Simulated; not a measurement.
# Starting-point dependence of the GW gap of GeS (Pnma)

One-shot GW is not self-consistent; how far does the start matter for GeS (Pnma)?

Program: an electronic-structure code. Level of theory: G0W0 on several functionals, plane waves, PAW. Results are calculated unless marked as measured.

In doubt: masses and optical values from hybrid runs of this build are listed as unsure (steps 3, 4), which bears on the screening that GW takes from such a start.

## Step 1: The structure

Symmetry: Pnma, No. 62, orthorhombic system. Conventional cell: a = 10.481 Å, b = 3.646 Å, c = 4.299 Å, α = 90.00°, β = 90.00°, γ = 90.00°. Nearest to Ge lie 3 S at 2.44 to 2.45 Å. Nearest to S lie 3 Ge at 2.44 to 2.45 Å. Farther neighbours and most contacts between anions are not listed.

The cell and positions come from the Crystallography Open Database and are kept as given unless a step says otherwise. The default PAW set here is soft_2. Its files were made with PBE.

## Step 2: G0W0 on PBE

G0W0 replaces the xc potential by the self-energy, built once from these orbitals. Only a window of levels is corrected, while the sums run over the empty bands that the input names.

This step: G0W0 on PBE, plane waves, PAW.

input.yaml reads:

```yaml
crystal:
  lattice:
    - [10.481, 0.0, 0.0]
    - [0.0, 3.646, 0.0]
    - [0.0, 0.0, 4.299]
  atoms:
    - { symbol: Ge, position: [0.1221, 0.25, 0.1277] }
    - { symbol: Ge, position: [0.3779, 0.75, 0.6277] }
    - { symbol: Ge, position: [0.6221, 0.25, 0.3723] }
    - { symbol: Ge, position: [0.8779, 0.75, 0.8723] }
    - { symbol: S, position: [0.8495, 0.25, 0.5023] }
    - { symbol: S, position: [0.6505, 0.75, 0.0023] }
    - { symbol: S, position: [0.3495, 0.25, 0.9977] }
    - { symbol: S, position: [0.1505, 0.75, 0.4977] }
kpoints:
  mp_grid: { grid: [2, 4, 4] }
hamiltonian:
  xc: pbe
scf:
  occupations: { method: fixed }
gw:
  n_empty_bands: 1055
  ecut_chi: 200.0
  qp_bands: [v2, c2]
  qp_kpoints: band_edges
  screening: { model: contour_deformation }
```

The run is started by

```console
dft run input.yaml --threads 2 --pin off --max-ram 92160MiB --backend cuda --events-out ev --progress --plain --runs-dir out --devices 1 --max-vram 13GiB  # rebuilt from the run's record
```

Numbers of over 12 decimals in the logs are rounded to 6 here.

Output:

```text
GPUs: using 1 of 1 available (devices: 1).
Engine: dft, x86_64-unknown-linux-gnu
Pseudopotentials: kind: paw
Pseudopotential: Ge, paw, valence charge 14, recommended cutoff 420 eV (normal), Ge.paw
Pseudopotential: S, paw, valence charge 6, recommended cutoff 420 eV (normal), S.paw
Functional definition: PBE
  parameter kappa = 0.804
  parameter beta = 0.066725
  exchange = pbe_x(kappa = kappa, mu = beta*pi^2/3)
  correlation = pbe_c(beta = beta)
device memory: the entry about to start is reckoned to put 1.7 GiB on a device that reports 74.4 GiB free (of which the cap on the GPU budget leaves the run 13.0 GiB)
GPU FFT provider: cuFFT
GPU libraries: cuBLAS 13.8.2, cuFFT 12.4.0, cuSOLVER 12.3.4
Crystal: 8 atoms, lattice volume = 164.281 Å³
Basis set: ecut = 420 eV, 3225 PW (Γ)
Bands: 48, of which v1, the nominal top of the filled ones, is band 40 counted from 1 (39 counted from 0)
Symmetry: 8 space group operations
Space group: Pnma (ITA 62), of the structure as read, at distance tolerance 5.5e-5 Å
k-points: 18 of 32
Non-local potential: Ge, projectors of the file, l = 0: 2, l = 1: 2, l = 2: 3, l = 3: 1
Non-local potential: S, projectors of the file, l = 0: 2, l = 1: 2, l = 2: 2
PAW form: soft (Blöchl's): semilocal exchange-correlation on the pseudo side does not see the compensation charge
PAW one-centre angular grid: Ge, 590 points (default); XC on 64 Gauss nodes
PAW one-centre angular grid: S, 110 points (default); XC on 64 Gauss nodes
Initial density: superposition of atomic densities (neutral atoms: chi_scale 0, normalization atom), corrected by the library's trained network
Initial wavefunctions: pseudopotential atomic-orbital guess
GPU buffer pool allocated for 54000 grid points (all kernels)
GPU transforms: local potential and band sums: pruned to the plane-wave sphere, on 72×25×30
Functional: x = pbe(κ = 0.804, μ = 0.219515), c = pbe(β = 0.066725)
SCF iter   1: F=—  HF=-20790.263277 eV  |F-HF|=—  |Δ(HF+E_count)|=         —  Δρ=1.66e-3  dr2=7.45e-3  ethr=1.77e-3  ⟨swp⟩=4.9  Hψ=2842  notcnv=0  defer=91
preconditioner: auto → Resta (q_TF=auto, 2.420 Å⁻¹)  ε∞=3.0  [insulator: Δε(μ)=1.106 eV  Ē_g=18.227 eV  n_scr=44 (ndim 8)  ℏωp=25.9 eV  f_vac=0.000  ε∞_Penn≈3.0]
SCF iter   2: F=—  HF=-20790.260384 eV  |F-HF|=—  |Δ(HF+E_count)|=   2.89e-3  Δρ=7.18e-4  dr2=7.38e-4  ethr=9.31e-6  ⟨swp⟩=2.3  Hψ=1306  notcnv=0  defer=103
SCF iter   3: F=—  HF=-20790.260783 eV  |F-HF|=—  |Δ(HF+E_count)|=   3.99e-4  Δρ=2.79e-4  dr2=8.75e-5  ethr=9.22e-7  ⟨swp⟩=2.0  Hψ=1138  notcnv=0  defer=102
SCF iter   4: F=—  HF=-20790.260886 eV  |F-HF|=—  |Δ(HF+E_count)|=   1.03e-4  Δρ=7.21e-5  dr2=6.84e-6  ethr=1.09e-7  ⟨swp⟩=2.0  Hψ=1528  notcnv=0  defer=63
SCF iter   5: F=—  HF=-20790.260887 eV  |F-HF|=—  |Δ(HF+E_count)|=   1.17e-6  Δρ=2.15e-5  dr2=6.51e-7  ethr=8.55e-9  ⟨swp⟩=2.0  Hψ=1528  notcnv=0  defer=65
SCF iter   6: F=-20790.260888 eV  HF=-20790.260888 eV  |F-HF|=8.83e-8  |Δ(HF+E_count)|=   5.79e-7  Δρ=7.03e-6  dr2=5.69e-8  ethr=1.25e-10  ⟨swp⟩=8.8  Hψ=2925  notcnv=0
SCF 1 converged in 6 iterations: F = -20790.260888 eV  dr2 = 5.69e-8
  greatest PAW one-centre occupation: 0.998 electrons in one spin orbital (limit 2), on the Ge atom at site 3 (counted from 0), in its partial waves of l = 2
device memory: the entry about to start is reckoned to put 2.0 GiB (of the 2.1 GiB reckoned in all, the device holds 0.1 GiB already) on a device that reports 75.3 GiB free (of which the cap on the GPU budget leaves the run 12.9 GiB)
NSCF: frozen V_eff on 18 k-points
the band table was solved once the SCF had ended and its energy, with any forces and stress, was formed, with the checks that follow a solve (3110 applications of the Hamiltonian). They found nothing against the state; the energy, forces and stress were not computed again (output.eigenvalues in the input reference)
device memory: the entry about to start is reckoned to put 5.3 GiB on a device that reports 74.4 GiB free (of which the cap on the GPU budget leaves the run 13.0 GiB)
NSCF: frozen V_eff on 18 k-points
G₀W₀ screening: q 1/18
[... further progress lines ...]
SCF converged after 6 iterations
Free energy (F): -20790.260888 eV
Harris-Foulkes:  -20790.260888 eV  (|F-HF|=8.83e-8)
Internal energy: -20790.260888 eV  (E = F + TS)
E sigma→0 (E₀):  -20790.260888 eV
Fermi energy:    7.566036 eV
--- Per-component energies (eV) ---
  E_band       = -599.351483
  E_kinetic    = 865.504823
  E_local      = -10258.136378  (includes V_loc(G=0)·N_el)
  E_nonlocal   = 1772.341975
  E_hartree    = 4431.875604
  E_xc         = -689.954077
  E_vxc        = -606.282673  (∫ρ·V_xc dr)
  E_paw        = -10461.817642  (= ΣΔE_a)
  E_vpaw       = -1236.530469  (= ΣTr[D̂ρ^β])
  E_aug_tail   = 0.001344  (compensation charges beyond the density's cutoff)
  E_ewald      = -6450.076537
  E_smearing   = -0.000000  (= −TS)
  E_closure    = 0.000000  (closes the sum)
  Σ components = -20790.260888   (vs F -20790.260888, Δ=0.00e0)
--- Band table (eV; the first three rows and the last of 18) ---
  k-point 0: bands = [... 36 lower, 5.9035, 6.7165, 6.7253, 7.5660, 8.6927, 10.1448, 10.3521, 10.6213, ... 4 higher]
  k-point 1: bands = [... 36 lower, 5.9501, 6.5244, 7.3105, 7.4823, 9.0925, 9.4677, 10.0258, 10.3660, ... 4 higher]
  k-point 2: bands = [... 36 lower, 6.6146, 6.6146, 7.3829, 7.3829, 9.3024, 9.3024, 10.1717, 10.1717, ... 4 higher]
  k-point 17: bands = [... 36 lower, 6.1299, 6.1299, 6.1299, 6.1299, 10.4090, 10.4090, 10.4090, 10.4090, ... 4 higher]
--- G₀W₀: contour deformation, 7 samples at zero and on the imaginary axis and 1 off it, 32 q-points, 1055 empty bands' worth ---
  eigenvalues of the whole cell's RPA ε∞ on this k-mesh (on a slab, of 1 + 4πα/V) = 11.0501, 11.5746, 16.0205; static W/v taken at q = 0 is 0.080524
  bands read: the sum over 1095 bands ends inside a degenerate multiplet in 14 slots, whose members it reads at an even weight; the widest, k=15: bands 1093 to 1096 (counted from 1) at 3/4 each
  gw.qp_kpoints: band_edges: 10 of 18 stored k-points solved, in 1 pass; an edge of the gap read off the rows below is read off those points alone
    valence top: of the k-points left out ik 10 came nearest to being solved in a further pass, in band 40 (counted from 1, as in the quasiparticle table): it holds the edge there only if its correction is more favourable than any solved in that band by at least 0.579 eV; those differ by 0.127 eV
    conduction bottom: of the k-points left out ik 7 came nearest to being solved in a further pass, in band 42 (counted from 1, as in the quasiparticle table): it holds the edge there only if its correction is more favourable than any solved in that band by at least 0.575 eV; those differ by 0.054 eV
    ik  band        ε_KS         Σx   Σc(E_QP)       V_xc       Z   E_QP_lin       E_QP  E_QP is
     0    39      6.7253   -16.7438     1.5839   -14.5697  0.7379     6.1276     6.1352  root
     0    40      7.5660   -17.0006     1.0016   -15.4705  0.7473     7.0334     7.0376  root
     0    41      8.6927    -8.5104    -3.7178   -12.1730  0.7741     8.6375     8.6375  root
     0    42     10.1448    -7.7734    -4.2247   -11.9632  0.7651    10.1099    10.1099  root
     1    39      7.3105   -16.8323     0.9719   -15.3388  0.7477     6.7847     6.7889  root
     1    40      7.4823   -17.0280     0.9059   -15.5942  0.7483     6.9503     6.9544  root
     1    41      9.0925    -8.4534    -3.8853   -12.3172  0.7714     9.0710     9.0710  root
     1    42      9.4677    -9.1418    -4.0552   -13.1848  0.7716     9.4556     9.4556  root
     2    39      7.3829   -16.3642     0.5150   -15.3674  0.7544     6.8979     6.9011  root
     2    40      7.3829   -16.3642     0.5150   -15.3674  0.7544     6.8979     6.9011  root
     2    41      9.3024    -9.5743    -3.8394   -13.3753  0.7695     9.2639     9.2639  root
     2    42      9.3024    -9.5743    -3.8394   -13.3753  0.7695     9.2639     9.2639  root
     3    39      6.9774   -16.2723     1.1510   -14.5368  0.7466     6.3868     6.3930  root
     3    40      7.2252   -16.7428     0.9243   -15.2478  0.7502     6.6495     6.6545  root
     3    41      9.1132    -8.4109    -3.8606   -12.2199  0.7717     9.0616     9.0615  root
     3    42      9.1524    -8.5000    -3.9512   -12.4250  0.7716     9.1262     9.1261  root
     4    39      6.7962   -16.3693     1.2381   -14.5445  0.7447     6.2032     6.2096  root
     4    40      7.0437   -16.5089     1.0839   -14.8505  0.7481     6.4636     6.4692  root
     4    41      9.0827    -9.1098    -3.8837   -12.9766  0.7717     9.0658     9.0658  root
     4    42      9.7581    -8.2180    -4.0800   -12.2875  0.7669     9.7477     9.7477  root
     6    39      6.4590   -16.1717     1.2409   -14.3482  0.7442     5.8698     5.8764  root
     6    40      6.4590   -16.1717     1.2409   -14.3482  0.7442     5.8698     5.8764  root
     6    41      9.1265    -8.0841    -3.8256   -11.8454  0.7731     9.0622     9.0621  root
     6    42      9.1265    -8.0841    -3.8256   -11.8454  0.7731     9.0622     9.0621  root
[...]
12    39      7.1238   -16.7022     1.1011   -15.0361  0.7473     6.5535     6.5587  root
    12    40      7.1238   -16.7022     1.1011   -15.0361  0.7473     6.5535     6.5587  root
    12    41      9.4328    -8.9026    -3.9192   -12.7979  0.7671     9.4090     9.4089  root
    12    42      9.4328    -8.9026    -3.9192   -12.7979  0.7671     9.4090     9.4089  root
    15    39      6.0847   -15.8776     1.3362   -13.9329  0.7418     5.4683     5.4762  root
    15    40      6.0847   -15.8776     1.3362   -13.9329  0.7418     5.4683     5.4762  root
    15    41      9.4021    -9.1269    -3.9263   -13.0221  0.7679     9.3710     9.3709  root
    15    42      9.4021    -9.1269    -3.9263   -13.0221  0.7679     9.3710     9.3709  root
```

The job ended after 69 s (1 × NVIDIA H100 80GB HBM3 (shared by 6 runs) with 2 threads of AMD EPYC 7R13 (Zen 3), shared host; peak memory 5.1 GiB).

The column dr2 measures how far the density is from self-consistency, as an energy; F and HF (Harris–Foulkes) agree once it is small.

This step gave:

```yaml
bands_summed: 1095
rpa_eps_infinity_on_this_mesh_eigenvalues: 11.05, 11.57, 16.02
plane_waves_in_the_screening_matrix: 1057
q_points_in_the_mesh: 32
g0w0_gap_on_the_mesh: 1.600 eV
k_of_the_valence_top: 0, 0, 0
k_of_the_conduction_bottom: 0, 0, 0
starting_gap_on_the_mesh: 1.127 eV
z_at_the_valence_top: 0.7473
z_at_the_conduction_bottom: 0.7741
least_direct_g0w0_gap_on_the_computed_points: 1.600 eV
```

The gap on the mesh goes from 1.13 eV to 1.60 eV, a correction of +0.47 eV. Between the two edge states, bare exchange in place of the xc potential would open the gap by 5.19 eV, and correlation takes back 4.72 eV.

## Step 3: G0W0 on HSE06

The same correction from a different start measures what one shot leaves open.

This step: G0W0 on HSE06, plane waves, PAW.

input.yaml, as its differences from that of step 2:

```diff
@@ -17,3 +17,3 @@
 hamiltonian:
-  xc: pbe
+  xc: hse06
 scf:
```

Output:

```text
GPUs: using 1 of 1 available (devices: 1).
[...]
davidson cushion auto → on  (no smearing: the cushion is to keep the highest requested band from converging to the state above it; pin scf.eigensolver.cushion to override)
[...]
GPU FFT provider: cuFFT
GPU libraries: cuBLAS 13.8.2, cuFFT 12.4.0, cuSOLVER 12.3.4
Crystal: 8 atoms, lattice volume = 164.281 Å³
Basis set: ecut = 420 eV, 3225 PW (Γ)
Bands: 48, of which v1, the nominal top of the filled ones, is band 40 counted from 1 (39 counted from 0)
[... 1 set-up line as in the run before ...]
[...]
k-points: 18 of 32
[...]
GPU buffer pool allocated for 54000 grid points (all kernels)
[...]
SCF iter   1: F=—  HF=-20790.256609 eV  |F-HF|=—  |Δ(HF+E_count)|=         —  Δρ=2.01e-3  dr2=1.12e-2  ethr=1.77e-3  ⟨swp⟩=6.2  Hψ=3723  notcnv=0
[...]
SCF iter   4: F=-20790.255653 eV  HF=-20790.255611 eV  |F-HF|=4.21e-5  |Δ(HF+E_count)|=   2.68e-4  Δρ=1.60e-4  dr2=2.39e-5  ethr=1.71e-7  ⟨swp⟩=3.1  Hψ=2335  notcnv=0  defer=2
SCF 1 stopped early in 4 iterations: F = -20790.255653 eV  dr2 = 2.39e-5
[...]
GPU FFT provider: cuFFT
GPU libraries: cuBLAS 13.8.2, cuFFT 12.4.0, cuSOLVER 12.3.4
[...]
GPU buffer pool allocated for 54000 grid points (all kernels)
[...]
Free energy (F): -20795.362250 eV
Frozen-core exchange: fock
[...]
Internal energy: -20795.362250 eV  (E = F + TS)
E sigma→0 (E₀):  -20795.362250 eV
Fermi energy:    7.214256 eV
[...]
--- Band table (eV; the first three rows and the last of 18) ---
  k-point 0: bands = [... 36 lower, 5.2859, 6.2137, 6.2632, 7.2143, 8.9238, 10.4417, 10.6979]
  k-point 1: bands = [... 36 lower, 5.3817, 6.0454, 6.9600, 7.1456, 9.3681, 9.7850, 10.3431]
  k-point 2: bands = [... 36 lower, 6.2061, 6.2061, 7.1283, 7.1283, 9.5731, 9.5731, 10.4801]
  k-point 17: bands = [... 36 lower, 5.5624, 5.5624, 5.5624, 5.5624, 10.7478, 10.7478, 10.7478]
  guard bands above this table: 5 of the run's 48 bands. The solve was not asked for them (output.publish_guard_bands: true or output.eigenvalues: true publishes all)
[...]
0    39      6.2632   -16.6008     1.2276   -15.0723  0.7699     5.9612     5.9624  root
     0    40      7.2143   -17.0188     0.9551   -15.7648  0.7748     6.9144     6.9154  root
     0    41      8.9238    -8.2104    -3.6773   -11.7420  0.7981     8.7782     8.7780  root
     0    42     10.4417    -7.3246    -4.1230   -11.2698  0.7912    10.2642    10.2638  root
     1    39      6.9600   -16.7595     0.8901   -15.5725  0.7757     6.6621     6.6630  root
     1    40      7.1456   -17.0015     0.8274   -15.8601  0.7764     6.8305     6.8315  root
     1    41      9.3681    -8.1554    -3.8172   -11.8284  0.7958     9.2241     9.2239  root
     1    42      9.7850    -8.8606    -4.0056   -12.7049  0.7953     9.6239     9.6236  root
[...]
15    39      5.6117   -15.8683     1.2310   -14.3236  0.7702     5.2966     5.2980  root
    15    40      5.6117   -15.8683     1.2310   -14.3236  0.7702     5.2966     5.2980  root
    15    41      9.6759    -8.7470    -3.8610   -12.4524  0.7927     9.5206     9.5202  root
    15    42      9.6759    -8.7470    -3.8610   -12.4524  0.7927     9.5206     9.5202  root
```

It took 4.4 min on 1 × NVIDIA H100 80GB HBM3 (shared by 6 runs) with 2 threads; peak memory 5.5 GiB.

Numbers from this step:

* bands summed: 1095
* RPA ε∞ on this mesh (eigenvalues): 8.674, 9.089, 11.11
* plane waves in the screening matrix: 1057
* q-points in the mesh: 32
* G0W0 gap on the mesh: 1.863 eV
* k of the valence top: 0, 0, 0
* k of the conduction bottom: 0, 0, 0
* starting gap on the mesh: 1.710 eV
* Z at the valence top: 0.7748
* Z at the conduction bottom: 0.7981
* least direct G0W0 gap on the computed points: 1.863 eV

Against the run with 2×4×4 mesh, 1055 empty bands, screening to 200 eV on PBE, the gap moves by +0.26 eV, while the start moved by +0.58 eV.

## Step 4: G0W0 on PBE0

This step: G0W0 on PBE0, plane waves, PAW.

input.yaml, as its differences from that of step 3:

```diff
@@ -17,3 +17,3 @@
 hamiltonian:
-  xc: hse06
+  xc: pbe0
 scf:
```

Output:

```text
GPUs: using 1 of 1 available (devices: 1).
[...]
GPU FFT provider: cuFFT
GPU libraries: cuBLAS 13.8.2, cuFFT 12.4.0, cuSOLVER 12.3.4
Crystal: 8 atoms, lattice volume = 164.281 Å³
Basis set: ecut = 420 eV, 3225 PW (Γ)
Bands: 48, of which v1, the nominal top of the filled ones, is band 40 counted from 1 (39 counted from 0)
[... 1 set-up line as in the run before ...]
[...]
k-points: 18 of 32
[...]
1    41      9.6981    -8.1331    -3.7439   -11.4907  0.8096     9.3129     9.3117  root
     1    42     10.1025    -8.8455    -3.9337   -12.3934  0.8089     9.7180     9.7167  root
[...]
15    39      5.2529   -15.9176     1.1506   -14.7120  0.7872     5.1979     5.1979  root
    15    40      5.2529   -15.9176     1.1506   -14.7120  0.7872     5.1979     5.1979  root
    15    41     10.0052    -8.7032    -3.7885   -12.0960  0.8067     9.6107     9.6094  root
    15    42     10.0052    -8.7032    -3.7885   -12.0960  0.8067     9.6107     9.6094  root
[key lines of the parts left out:]
Free energy (F): -20796.128411 eV
Fermi energy:    6.863906 eV
```

The job ended after 4.6 min (1 × NVIDIA H100 80GB HBM3 (shared by 6 runs) with 2 threads; peak memory 5.5 GiB; 5.9 min of CPU time).

Numbers from this step:

```
bands summed                                 : 1095
RPA ε∞ on this mesh (eigenvalues)            : 7.583, 7.963, 9.205
plane waves in the screening matrix          : 1057
G0W0 gap on the mesh                         : 2.022 eV
k of the valence top                         : 0, 0, 0
k of the conduction bottom                   : 0, 0, 0
starting gap on the mesh                     : 2.384 eV
least direct G0W0 gap on the computed points : 2.022 eV
```

Against the run with 2×4×4 mesh, 1055 empty bands, screening to 200 eV on HSE06, the gap moves by +0.16 eV, while the start moved by +0.67 eV.

## Step 5: Side by side

All on the 2×4×4 mesh with 1055 empty bands and screening to 200 eV. Times are wall times on 1 × NVIDIA H100 80GB HBM3 (shared by 6 runs) with 2 threads of AMD EPYC 7R13 (Zen 3), shared host, good to a factor of about two.

```tsv
start	starting gap (eV)	shift (eV)	G0W0 gap (eV)	RPA ε∞ (harmonic mean)	Z (valence, conduction)	time
PBE	1.13	+0.47	1.60	12.54	0.75, 0.77	69 s
HSE06	1.71	+0.15	1.86	9.51	0.77, 0.80	4.4 min
PBE0	2.38	−0.36	2.02	8.19	0.79, 0.81	4.6 min
```

The parts of the quasiparticle energy at the two band edges (eV; QP = start + Σx + Σc − Vxc):

```tsv
run	edge	start	Σx	Σc	Vxc	Z	QP
PBE	valence top	7.57	-17.00	1.00	-15.47	0.75	7.04
PBE	conduction bottom	8.69	-8.51	-3.72	-12.17	0.77	8.64
HSE06	valence top	7.21	-17.02	0.96	-15.76	0.77	6.92
HSE06	conduction bottom	8.92	-8.21	-3.68	-11.74	0.80	8.78
PBE0	valence top	6.86	-17.06	0.90	-16.14	0.79	6.84
PBE0	conduction bottom	9.25	-8.19	-3.61	-11.41	0.81	8.86
```

For a hybrid start, Vxc holds its share of exact exchange.

## Step 6: Summary of results

```yaml
g0w0_pbe: 1.60 eV (start 1.13 eV)
g0w0_hse06: 1.86 eV (start 1.71 eV)
g0w0_pbe0: 2.02 eV (start 2.38 eV)
known_limits: not at the basis limit; no spin-orbit coupling; coarse k mesh
```

The starting gaps span 1.26 eV and the G0W0 gaps 0.42 eV. Between PBE and PBE0, 0.42 eV of the 1.26 eV survives, 34 %. PBE0 screens less than PBE (ε∞ 8.19 against 12.54). Of the 0.42 eV by which its G0W0 gap is higher, the correlation part gives +0.21 eV, and exchange with the one-particle terms, which follow the orbitals, +0.21 eV. On PBE0 the correction is negative: that start lies above its own G0W0 value. The smallest correction, +0.15 eV, is on HSE06, the start nearest to reproducing itself. Bands and cutoff are finite, so the gap is not at the basis limit. The miss can reach some tenths of an eV and take either sign; the mesh is an error of its own. The 2×4×4 mesh is coarse for this cell (its supercell is 15 Å along the shortest edge). The RPA ε∞ on it, from the PBE start, is 11.05, 11.57 and 16.02; such meshes misread the long-range screening, most where the gap is narrow. The program warns that the mesh is coarse for exact exchange, which bears on the hybrid start's gap. The many-body steps are scalar-relativistic: spin-orbit coupling is not in them.

[Paths, hosts, dates, memory and timing lines, banners, echoed tables and standing remarks are left out of the program output.]

[Logs are printed without paths, hosts, clocks, repeated set-up lines and the standing remarks that a program may print on its own settings, such as how far it seeks lower states.]

[Runs of the session that timed out or met a known fault of the program may be left out.]

[Cells called generated may have been cut or substituted from an entry of the Crystallography Open Database or the Materials Project.]

[Hosts, paths, dates, database ids (printed as entryN), source tags and the programs' standing remarks are cut or masked in the printed files.]
